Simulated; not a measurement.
# SiS2 (I-42d): phonon inputs changed, part 2 of 2

Which inputs matter for the phonons of SiS2 (I-42d), and which break the run?

DFT PBEsol+D3(BJ), scalar-relativistic, plane waves, PAW.

So far. Step 2 (Modes at Γ): Before it was imposed, the acoustic sum rule was missed by 1.7e-5 eV/Å² and the charge sum rule by 0.0026 e. Small misses are needed for a sound result but don't prove that mesh and cutoff are converged. The lowest optical mode is real, 126 cm⁻¹.

### 4. Test: a typed displacement of 0.03 Å

The change under test: a typed displacement of 0.03 Å. A short step drowns in force noise and a long one picks up anharmonic terms. Against the base run the input also has finite displacements, to which this key belongs, in place of linear response, in the unit cell, no field response and no Raman tensors.

Contents of input.yaml:

```yaml
crystal:
  lattice:
    - [-2.6454483323, 2.6454483323, 4.3486795926]
    - [2.6454483323, -2.6454483323, 4.3486795926]
    - [2.6454483323, 2.6454483323, -4.3486795926]
  atoms:
    - { symbol: Si, position: [0.0, 0.0, 0.0] }
    - { symbol: Si, position: [0.75, 0.25, 0.5] }
    - { symbol: S, position: [0.375, 0.3651654536, 0.4901654536] }
    - { symbol: S, position: [0.6348345464, 0.125, 0.0098345464] }
    - { symbol: S, position: [0.875, 0.8848345464, 0.5098345464] }
    - { symbol: S, position: [0.1151654536, 0.625, 0.9901654536] }
kpoints:
  mp_grid: { grid: [8, 8, 8] }
hamiltonian:
  xc: pbesol
  dispersion: d3bj
scf:
  occupations: { method: fixed }
output:
  eigenvalues: true
phonons:
  method: fd
  supercell: [1, 1, 1]
  amplitude: 0.03
```

Command:

```sh
$ dft run input.yaml --threads 4 --pin off --max-ram 7168MiB --backend cpu --events-out ev --progress --plain --runs-dir out
```

Numbers of over 12 decimals in the logs are rounded to 6 here.

What it wrote:

```text
[...]
Crystal: 6 atoms, lattice volume = 121.735 Å³
Basis set: ecut = 420 eV, 2383 PW (Γ), exchange–correlation on 80×80×80 points (8 copies of the dense FFT grid, shifted against one another)
Bands: 22, of which v1, the nominal top of the filled ones, is band 16 counted from 1 (15 counted from 0)
Symmetry: 8 space group operations
k-points: 59 of 512 (time reversal used)
[...]
SCF iter   1: F=—  HF=-4787.893644 eV  |F-HF|=—  |Δ(HF+E_count)|=         —  Δρ=3.81e-3  dr2=2.41e-2  ethr=1.77e-3  ⟨swp⟩=5.2  Hψ=6501  notcnv=0  defer=232
[...]
SCF iter   7: F=-4787.887025 eV  HF=-4787.887025 eV  |F-HF|=2.46e-11  |Δ(HF+E_count)|=   1.60e-8  Δρ=5.44e-7  dr2=4.02e-10  ethr=3.13e-12  ⟨swp⟩=12.7  Hψ=8393  notcnv=0
SCF 1 converged in 7 iterations: F = -4787.887025 eV  dr2 = 4.02e-10
[...]
Symmetry: 1 space group operations
k-points: 260 of 512 (time reversal used)
[...]
iter 1 solved again at ethr=6.43e-6 eV; its pass at ethr=3.10e-3 eV (dr2=2.06e-3 eV) is discarded
[...]
SCF iter   9: F=-4787.878608 eV  HF=-4787.878608 eV  |F-HF|=1.09e-11  |Δ(HF+E_count)|=  3.09e-11  Δρ=9.08e-8  dr2=1.49e-11  ethr=1.00e-12  ⟨swp⟩=5.0  Hψ=21291  notcnv=0
SCF 2 converged in 9 iterations: F = -4787.878608 eV  dr2 = 1.49e-11
[...]
Symmetry: 2 space group operations
k-points: 150 of 512 (time reversal used)
[...]
SCF iter   8: F=-4787.880384 eV  HF=-4787.880384 eV  |F-HF|=3.37e-11  |Δ(HF+E_count)|=  6.82e-11  Δρ=1.82e-7  dr2=5.53e-11  ethr=1.00e-12  ⟨swp⟩=5.0  Hψ=12728  notcnv=0
SCF 3 converged in 8 iterations: F = -4787.880384 eV  dr2 = 5.53e-11
[...]
SCF iter   8: F=-4787.882268 eV  HF=-4787.882268 eV  |F-HF|=4.82e-11  |Δ(HF+E_count)|=  2.27e-10  Δρ=3.03e-7  dr2=9.97e-11  ethr=1.00e-12  ⟨swp⟩=3.9  Hψ=24322  notcnv=0
SCF 4 converged in 8 iterations: F = -4787.882268 eV  dr2 = 9.97e-11
[...]
SCF iter   8: F=-4787.882195 eV  HF=-4787.882195 eV  |F-HF|=6.37e-12  |Δ(HF+E_count)|=  3.55e-10  Δρ=3.29e-7  dr2=7.28e-11  ethr=1.00e-12  ⟨swp⟩=3.9  Hψ=24550  notcnv=0
SCF 5 converged in 8 iterations: F = -4787.882195 eV  dr2 = 7.28e-11
[...]
SCF iter   6: F=-4787.881979 eV  HF=-4787.881979 eV  |F-HF|=3.37e-11  |Δ(HF+E_count)|=  3.27e-11  Δρ=3.42e-7  dr2=9.15e-11  ethr=1.00e-12  ⟨swp⟩=3.2  Hψ=24206  notcnv=0
SCF 6 converged in 6 iterations: F = -4787.881979 eV  dr2 = 9.15e-11
[...]
SCF converged after 7 iterations
Free energy (F): -4787.887025 eV
[...]
Internal energy: -4787.887025 eV  (E = F + TS)
E sigma→0 (E₀):  -4787.887025 eV
Fermi energy:    4.673844 eV
[...]
--- Forces (eV/Å), atoms counted from 1 ---
  atom   1  Si     0.00000000    -0.00000000     0.00000000
  atom   2  Si     0.00000000    -0.00000000     0.00000000
  atom   3  S      0.00053936    -0.00000000     0.00000000
  atom   4  S      0.00000000    -0.00053936    -0.00000000
  atom   5  S     -0.00053936    -0.00000000     0.00000000
  atom   6  S     -0.00000000     0.00053936     0.00000000
  max |Σ_I F_I| component: 1.56e-16 eV/Å
--- Band table (eV; the first three rows and the last of 59) ---
  k-point 0: bands = [... 12 lower, 2.8926, 4.2816, 4.2816, 4.6233, 7.2058, 8.3150, 8.8459, 10.2599, ... 2 higher]
  k-point 1: bands = [... 12 lower, 3.0114, 3.8405, 4.2290, 4.4293, 7.4775, 8.6978, 9.1497, 10.0916, ... 2 higher]
  k-point 2: bands = [... 12 lower, 3.0777, 3.8057, 3.9553, 4.1467, 7.9075, 9.1393, 9.3986, 9.9132, ... 2 higher]
  k-point 58: bands = [... 12 lower, 2.7856, 2.7856, 4.2998, 4.2998, 7.7555, 7.7555, 7.7853, 7.7853, ... 2 higher]
--- Phonons: 5 displaced members + reference (amplitude 0.03 Å, Σ member SCF iterations 39) ---
  symmetry images taken by strict's conditions (phonons.symmetry_images: auto; settled by no image being taken that strict refuses)
  ASR residual: 1.253e-2 → 0.000e0 eV/Å²; symmetrization residual: 6.449e-3 eV/Å²
[...]
largest component of a force at the reference: 5.4e-4 eV/Å
  ASR residual per site (eV/Å²): 1.25e-2 1.25e-2 9.24e-3 9.24e-3 9.24e-3 9.24e-3
[...]
density of states and harmonic sums: on the 14×14×17 q-mesh, interpolated from the force constants of a 1×1×1 supercell (no non-analytic term)
  largest difference from the sums on the solved wave vectors: F 5.34e-1 eV, S 7.92e-4 and C_V 2.58e-4 eV/K
  zero-point energy: 0.333651 eV/cell   skipped modes (ω ≤ 0): 3   left out of the sums: 5.00e-5 of the cell's modes: C_V's classical limit lies that fraction below 3 k_B per atom; for a crystal, a wire or a layer, F and S can be off by more, and a phonons.interpolated_qmesh denser along its periods is the remedy for the sampling
```

Elapsed: 3.9 min, on 4 threads of Arm Neoverse N1, shared host; peak memory 0.87 GiB.

This step gave:

- sum-rule residual before enforcement: 0.01253 eV/Å²
- highest optical mode at the zone centre (no LO-TO term): 552.1 cm⁻¹
- lowest optical zone-centre mode: 125.9 cm⁻¹

Without the LO-TO term. Patterns of degenerate modes are one choice out of their space. The modes at Γ (shares of kinetic energy by element, %):

| mode | frequency (cm⁻¹) | symmetry | Si % | S % |
| --- | --- | --- | --- | --- |
| 1 | 0.0 | acoustic | 30 | 70 |
| 2 | 0.0 | acoustic | 30 | 70 |
| 3 | 0.0 | acoustic | 30 | 70 |
| 4 | 125.9 | E | 6 | 94 |
| 5 | 125.9 | E | 6 | 94 |
| 6 | 176.3 | A2 | 0 | 100 |
| 7 | 201.9 | B2 | 26 | 74 |
| 8 | 225.3 | E | 42 | 58 |
| 9 | 225.3 | E | 42 | 58 |
| 10 | 276.0 | B1 | 37 | 63 |
| 11 | 327.4 | A1 | 0 | 100 |
| 12 | 403.6 | A2 | 0 | 100 |
| 13 | 463.1 | B2 | 44 | 56 |
| 14 | 493.0 | B1 | 63 | 37 |
| 15 | 497.5 | E | 56 | 44 |
| 16 | 497.5 | E | 56 | 44 |
| 17 | 552.1 | E | 66 | 34 |
| 18 | 552.1 | E | 66 | 34 |

With finite displacements and a typed displacement of 0.03 Å in place of linear response, the modes at Γ move by up to 0.3 cm⁻¹.

### 5. Outcome

- highest optical mode at the zone centre (no LO-TO term), base: 552 cm⁻¹
- lowest optical zone-centre mode, base: 126 cm⁻¹
- highest optical mode at the zone centre (no LO-TO term), a typed displacement of 0.03 Å: 552 cm⁻¹
- lowest optical zone-centre mode, a typed displacement of 0.03 Å: 126 cm⁻¹

What this shows: With Raman by displacements the run was refused at the start: Raman tensors asked of finite displacements. With finite displacements and a typed displacement of 0.03 Å in place of linear response, the modes at Γ move by up to 0.3 cm⁻¹. In the phonons the program treats the change of the C6 weights of the dispersion term with coordination only in part. These are harmonic frequencies at zero temperature: anharmonic shifts, linewidths and thermal expansion are left out.

[Logs are printed without paths, hosts, clocks, repeated set-up lines and the standing remarks that a program may print on its own settings, such as how far it seeks lower states.]

[Hosts, paths, dates, database ids (printed as entryN), source tags and the programs' standing remarks are cut or masked in the printed files.]
